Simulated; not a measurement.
# Bilayer MgCl2 in a field along the normal: induced dipole (PBEsol)

A gate puts a field across bilayer MgCl2. How large is the induced dipole, and what happens to the gap?

All values are computed: unnamed code, PBEsol, plane waves, no spin–orbit coupling; sawtooth field with a dipole correction, atoms held at their zero-field places, cell area 15.47 Å². The field is the one in the vacuum. Energy changes count from the zero-field run.

| field (V/Å) | dipole (e·Å) | energy change (meV) | gap on the path (eV) |
| --- | --- | --- | --- |
| 0.05 | 0.027 | -0.7 | 4.97 |
| 0.1 | 0.054 | -2.7 | 4.89 |
| 0.2 | 0.108 | -10.8 | 4.72 |
| 0.3 | ? | ? | ? |
| 0.4 | 0.216 | -43.2 | 4.30 |

**Fit.** A least-squares line through the shown values, as rounded, is dipole = 0.000 + 0.54 × field (V/Å); it misses them by 0.000 e·Å at most. The fit misses the rows by 0.000 e·Å on average, and their plain mean by 0.061 e·Å, so the fit does better. The slope is the electronic polarisability of the cell, α = 0.54 e·Å²/V. It also sets the energy, −αF²/2 for a sheet without a dipole of its own: -43.2 meV at 0.4 V/Å. From the weakest to the strongest field the gap on the path changes by -0.67 eV, since the field shifts the levels of one sheet against the other.

**The withheld row.** The prediction is 0.000 + 0.54 × (0.3) = 0.162 e·Å. The run gave dipole 0.162 e·Å, energy change -24.3 meV, gap on the path 4.52 eV. The miss in dipole is +0.000 e·Å, within the scatter of the fitted rows. The mean of the shown rows would have missed by +0.061 e·Å.

Ions don't move, so the lattice part of the screening is missing; semilocal functionals overestimate polarisabilities somewhat.

Wall times in the study that this comes from, which may hold more runs than are used here (MgCl2, 6 atoms, cutoff 420 eV), all on 4 threads of Arm Neoverse V1, shared host:

| run | level | k-mesh | runs | wall time |
| --- | --- | --- | --- | --- |
| relaxation of atoms | PBEsol+D3(BJ) | 6×6×1 | 1 | 9.4 s |
| SCF, states at listed k-points and DOS | PBEsol | 8×8×1 | 1 | 21 s |
| SCF and bands | PBEsol | 8×8×1 | 5 | 25 to 27 s each |
